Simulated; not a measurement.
# Levels of theory for the phonons of ScAl3 (Pm-3m), part 3 of 3

Wanted: the same phonon run on ScAl3 (Pm-3m) at several levels of theory.

DFT PBEsol, scalar-relativistic, plane waves, PAW; PAW set soft_1 (the session's first sound run).

So far, highest optical mode at the zone centre (no LO-TO term) (cm⁻¹): step 4 (phonons at this level, cutoff 420 eV, level PBEsol, PAW …) 338; step 6 (LDA, PAW; PAW set soft_1, cell volume -2.9 %) 343; step 8 (PBE, PAW; PAW set soft_1, cell volume +2.5 %) 329.

**10. Phonons at this level, cutoff 420 eV, level PBE+D3(BJ), PAW; PAW set soft 1**

Level of this step: DFT PBE+D3(BJ), scalar-relativistic, plane waves, PAW; PAW set soft_1.

Phonons at this level's own cell.

The input, input.yaml:

```yaml
crystal:
  lattice:
    - [4.049115469, 0.0, 0.0]
    - [0.0, 4.049115469, 0.0]
    - [0.0, 0.0, 4.049115469]
  atoms:
    - { symbol: Sc, position: [0.0, 0.0, 0.0] }
    - { symbol: Al, position: [0.5, 0.0, 0.5] }
    - { symbol: Al, position: [0.0, 0.5, 0.5] }
    - { symbol: Al, position: [0.5, 0.5, 0.0] }
kpoints:
  mp_grid: { grid: [12, 12, 12] }
hamiltonian:
  xc: pbe
  dispersion: d3bj
  pseudopotentials: { kind: paw, paw: { folder: soft_1 } }
scf:
  occupations: { method: methfessel_paxton, width: 0.2 }
output:
  eigenvalues: true
phonons:
  method: dfpt
```

Launch:

```sh
$ dft run input.yaml --threads 4 --pin off --max-ram 16384MiB --backend cpu --events-out ev --progress --plain --runs-dir out
```

Numbers of over 12 decimals in the logs are rounded to 6 here.

The program printed:

```text
[...]
Crystal: 4 atoms, lattice volume = 66.387 Å³
Basis set: ecut = 420 eV, 1309 PW (Γ), exchange–correlation on 60×60×60 points (8 copies of the dense FFT grid, shifted against one another)
Bands: 14, of which v1, the nominal top of the filled ones, is band 10 counted from 1 (9 counted from 0)
Symmetry: 48 space group operations
k-points: 343 of 1728 (irreducible under 8 space group operations)
[...]
ASR residual: 3.301e-5 → 0.000e0 eV/Å²; symmetrization residual: 2.630e-6 eV/Å²
  pairwise dispersion correction: d3bj (s6 = 1.0, s8 = 0.7875, a1 = 0.4289, a2_bohr = 4.4407), with the weights of each atom's references fixed at the reference crystal's, and the forces and stress that the weights' published response gives there kept as a pressure on the atom's counted neighbours (hamiltonian.dispersion)
  ASR residual per site (eV/Å²): 3.30e-5 1.26e-5 1.26e-5 1.26e-5
[...]
[key lines of the parts left out:]
SCF converged after 9 iterations
Free energy (F): -3751.665924 eV
Fermi energy:    9.528068 eV
```

Elapsed: 36 s, on 4 threads of Arm Neoverse V1, shared host; peak memory 1.3 GiB; 2.3 min of CPU time.

Patterns of degenerate modes are one choice out of their space. The modes at Γ (shares of kinetic energy by element, %):

```tsv
mode	frequency (cm⁻¹)	symmetry	Sc %	Al %
1	0.0	acoustic	36	64
2	0.0	acoustic	36	64
3	0.0	acoustic	36	64
4	250.0	T1u	26	74
5	250.0	T1u	26	74
6	250.0	T1u	26	74
7	267.7	T2u	0	100
8	267.7	T2u	0	100
9	267.7	T2u	0	100
10	351.3	T1u	39	61
11	351.3	T1u	39	61
12	351.3	T1u	39	61
```

The highest optical mode at the zone centre (no LO-TO term) is 351.3 cm⁻¹, +13.3 cm⁻¹ against the base run, at a volume -1.6 % from the base. Acoustic zeros apart, the lowest mode solved is real, 250 cm⁻¹.

**11. Relaxation at the next level, cutoff 500 eV, level r2SCAN, PAW; PAW set soft 1**

The meta-GGA r2SCAN uses the kinetic energy density and often gives cells nearer experiment than a GGA. The cell is relaxed at this level first, starting from the base cell; the level goes from PBEsol, PAW; PAW set soft_1 to r2SCAN, PAW; PAW set soft_1, with a cutoff of 500 eV.

This step: DFT r2SCAN, scalar-relativistic, plane waves, PAW; PAW set soft_1.

The input, input.yaml:

```yaml
crystal:
  lattice:
    - [4.0714763105, 0.0, 0.0]
    - [0.0, 4.0714763105, 0.0]
    - [0.0, 0.0, 4.0714763105]
  atoms:
    - { symbol: Sc, position: [0.0, 0.0, 0.0] }
    - { symbol: Al, position: [0.5, 0.0, 0.5] }
    - { symbol: Al, position: [0.0, 0.5, 0.5] }
    - { symbol: Al, position: [0.5, 0.5, 0.0] }
kpoints:
  mp_grid: { grid: [12, 12, 12] }
hamiltonian:
  xc: r2scan
  pseudopotentials: { kind: paw, paw: { folder: soft_1 } }
scf:
  occupations: { method: methfessel_paxton, width: 0.2 }
output:
  forces: true
  stress: true
  eigenvalues: true
relax:
  adjacent_minimum: "off"
  f_tol: 0.001
  max_steps: 60
  cell: { stress_tol: 0.01 }
```

The program printed:

```text
[...]
Crystal: 4 atoms, lattice volume = 67.493 Å³
Basis set: ecut = 500 eV, 1743 PW (Γ), exchange–correlation on 120×120×120 points (64 copies of the dense FFT grid, shifted against one another)
Bands: 14, of which v1, the nominal top of the filled ones, is band 10 counted from 1 (9 counted from 0)
Symmetry: 48 space group operations
[...]
k-points: 84 of 1728
[...]
--- Relaxed structure (4 steps of the walk, 4 accepted, 1 SCFs on fresh bases) ---
[...]
cell:  # Å, volume = 68.2249 Å³
    - [4.086150, 0, 0]
    - [0, 4.086150, 0.0]
    - [0, 0.0, 4.086150]
  atoms:
    - { symbol: Sc, position: [0, 0, 0] }
    - { symbol: Al, position: [0.500000, 0, 0.500000] }
    - { symbol: Al, position: [0, 0.500000, 0.500000] }
    - { symbol: Al, position: [0.500000, 0.500000, 0] }
[key lines of the parts left out:]
SCF converged after 6 iterations
Free energy (F): -3763.756815 eV
Fermi energy:    9.275845 eV
P = ⅓ Tr σ = -0.0001 GPa (-0.001 kbar)
```

The job ended after 16 s (4 threads; peak memory 0.55 GiB; 59 s of CPU time).

The steps of the relaxation:

```tsv
step	energy less that of the first step (eV)	largest force component (eV/Å)	pressure (GPa)	volume (Å³)
1	0.0000	0.0000	1.04	67.49
2	-0.0009	0.0000	-0.73	68.77
3	-0.0022	0.0000	-0.01	68.23
4	-0.0022	0.0000	0.00	68.22
5*	-0.0024	0.0000	0.00	68.22
```

Relaxation steps marked * repeat the geometry before them on a plane-wave basis chosen anew for their cell, so energy and pressure can jump there.

The run keeps the 48 symmetry operations that it works with, so distortions that break them were not tested.

```tsv
conventional cell, symmetrised	before	after	change
a (Å)	4.071	4.086	+0.4 %
b (Å)	4.071	4.086	+0.4 %
c (Å)	4.071	4.086	+0.4 %
volume (Å³/atom)	16.87	17.06	+1.1 %
```

The volume is 17.06 Å³/atom, +1.1 % against the base level.

The cell grew by 1.1 % in volume.

**12. Phonons at this level, cutoff 500 eV, level r2SCAN, PAW; PAW set soft 1**

Phonons at this level's own cell.

input.yaml, the sections that differ from step 11:

```yaml
crystal:
  lattice:
    - [4.0861500353, 0.0, 0.0]
    - [0.0, 4.0861500353, 0.0]
    - [0.0, 0.0, 4.0861500353]
  atoms:
    - { symbol: Sc, position: [0.0, 0.0, 0.0] }
    - { symbol: Al, position: [0.5, 0.0, 0.5] }
    - { symbol: Al, position: [0.0, 0.5, 0.5] }
    - { symbol: Al, position: [0.5, 0.5, 0.0] }
output:
  eigenvalues: true
phonons:
  method: dfpt
# kpoints, hamiltonian, scf: as in step 11
# relax: removed
```

The program printed:

```text
[...]
Crystal: 4 atoms, lattice volume = 68.225 Å³
Basis set: ecut = 500 eV, 1743 PW (Γ), exchange–correlation on 150×150×150 points (125 copies of the dense FFT grid, shifted against one another)
Bands: 14, of which v1, the nominal top of the filled ones, is band 10 counted from 1 (9 counted from 0)
Symmetry: 48 space group operations
k-points: 518 of 1728 (irreducible under 2 space group operations, time reversal used)
[...]
k-point 1: bands = [... 6 lower, 6.5901, 7.2471, 7.2471, 7.7455, 10.6155, 10.6155, 10.6859, 10.8538]
  k-point 2: bands = [... 6 lower, 6.7411, 7.2787, 7.2787, 8.3409, 10.5001, 10.5001, 10.7487, 11.5323]
  k-point 517: bands = [... 6 lower, 4.2458, 4.4192, 5.9713, 5.9713, 5.9713, 10.3239, 12.1457, 12.1457]
[...]
ASR residual: 1.473e-4 → 0.000e0 eV/Å²; symmetrization residual: 9.660e-6 eV/Å²
  ASR residual per site (eV/Å²): 1.47e-4 1.07e-4 1.07e-4 1.07e-4
[...]
[key lines of the parts left out:]
SCF converged after 11 iterations
Free energy (F): -3763.756813 eV
Fermi energy:    9.275846 eV
```

Run time: 3 min. Hardware: 4 threads; peak memory 2.8 GiB; 12 min of CPU time.

Patterns of degenerate modes are one choice out of their space. Modes at Γ, with each element's share of the kinetic energy:

```tsv
mode	frequency (cm⁻¹)	symmetry	Sc %	Al %
1	0.0	acoustic	36	64
2	0.0	acoustic	36	64
3	0.0	acoustic	36	64
4	245.7	T1u	22	78
5	245.7	T1u	22	78
6	245.7	T1u	22	78
7	267.9	T2u	0	100
8	267.9	T2u	0	100
9	267.9	T2u	0	100
10	345.8	T1u	42	58
11	345.8	T1u	42	58
12	345.8	T1u	42	58
```

The highest optical mode at the zone centre (no LO-TO term) is 345.8 cm⁻¹, +7.8 cm⁻¹ against the base run, at a volume +1.1 % from the base. Acoustic zeros apart, the lowest mode solved is real, 246 cm⁻¹.

**13. Comparing the runs**

Times are for 4 threads of Arm Neoverse V1, shared host. The runs compared:

```tsv
no.	level	highest optical mode at the zone centre (no LO-TO term) (cm⁻¹)	volume per atom (Å³)	lowest optical zone-centre mode (cm⁻¹)	time	memory (GiB)
1	PBEsol, PAW; PAW set soft_1	338.0	16.87	243.6	35 s	1.3
2	LDA, PAW; PAW set soft_1	342.8	16.39	248.3	35 s	1.3
3	PBE, PAW; PAW set soft_1	329.0	17.30	233.2	36 s	1.3
4	PBE+D3(BJ), PAW; PAW set soft_1	351.3	16.60	250.0	36 s	1.3
5	r2SCAN, PAW; PAW set soft_1	345.8	17.06	245.7	3 min	2.8
```

**14. The ladder**

All rungs together, with their cost.

Cost is the CPU time of the rung's last relaxation and its phonon run. Ladder, by row:

```tsv
level	volume (Å³/atom)	gap on mesh (eV)	highest optical mode at Γ (cm⁻¹)	lowest solved mode, acoustic zeros apart (cm⁻¹)	highest frequency (cm⁻¹)	zero-point energy (eV/cell)	mean ε∞	core-minutes
PBEsol, PAW; PAW set soft_1	16.87	0	338	243.6	–	–	–	2.6
LDA, PAW; PAW set soft_1	16.39	0	342.8	248.3	–	–	–	2.7
PBE, PAW; PAW set soft_1	17.3	0	329	233.2	–	–	–	2.8
PBE+D3(BJ), PAW; PAW set soft_1	16.6	0	351.3	250	–	–	–	2.8
r2SCAN, PAW; PAW set soft_1	17.06	0	345.8	245.7	–	–	–	12.8
```

**15. Summary of results**

```yaml
highest_optical_mode_at_the_zone_centre_no_lo_to_term_pbesol_paw_paw_set_soft_1: 338 cm⁻¹
highest_optical_mode_at_the_zone_centre_no_lo_to_term_lda_paw_paw_set_soft_1: 343 cm⁻¹
highest_optical_mode_at_the_zone_centre_no_lo_to_term_pbe_paw_paw_set_soft_1: 329 cm⁻¹
highest_optical_mode_at_the_zone_centre_no_lo_to_term_pbe_d3_bj_paw_paw_set_soft_1: 351 cm⁻¹
highest_optical_mode_at_the_zone_centre_no_lo_to_term_r2scan_paw_paw_set_soft_1: 346 cm⁻¹
```

In words: By the CPU time of the phonon run, the cheapest rung within 2 % of the dearest one (r2SCAN, PAW; PAW set soft_1, 346 cm⁻¹) in this frequency is LDA, PAW; PAW set soft_1 (343 cm⁻¹). Cost alone does not say which rung is right; that takes a measurement or a higher method. Across the rungs the highest optical mode at the zone centre (no LO-TO term) spans 329 cm⁻¹ (PBE, PAW; PAW set soft_1) to 351 cm⁻¹ (PBE+D3(BJ), PAW; PAW set soft_1), a spread of 6.6 % of the base value, while the cell spans 16.39 (LDA, PAW; PAW set soft_1) to 17.30 Å³/atom (PBE, PAW; PAW set soft_1). The phonon runs cost from 2.2 min (LDA, PAW; PAW set soft_1) to 12 min (r2SCAN, PAW; PAW set soft_1) of CPU time. The lowest optical mode at Γ spans 233 cm⁻¹ (PBE, PAW; PAW set soft_1) to 250 cm⁻¹ (PBE+D3(BJ), PAW; PAW set soft_1). With no gap, or one that is small against the smearing, the frequencies hang on the k mesh and the smearing, most of all near Kohn anomalies. The PAW files were made for PBE and serve the other functionals too. In the phonons the program treats the change of the C6 weights of the dispersion term with coordination only in part. These are harmonic frequencies at zero temperature: anharmonic shifts, linewidths and thermal expansion are left out.

[Logs are printed without paths, hosts, clocks, repeated set-up lines and the standing remarks that a program may print on its own settings, such as how far it seeks lower states.]

[Hosts, paths, dates, database ids (printed as entryN), source tags and the programs' standing remarks are cut or masked in the printed files.]
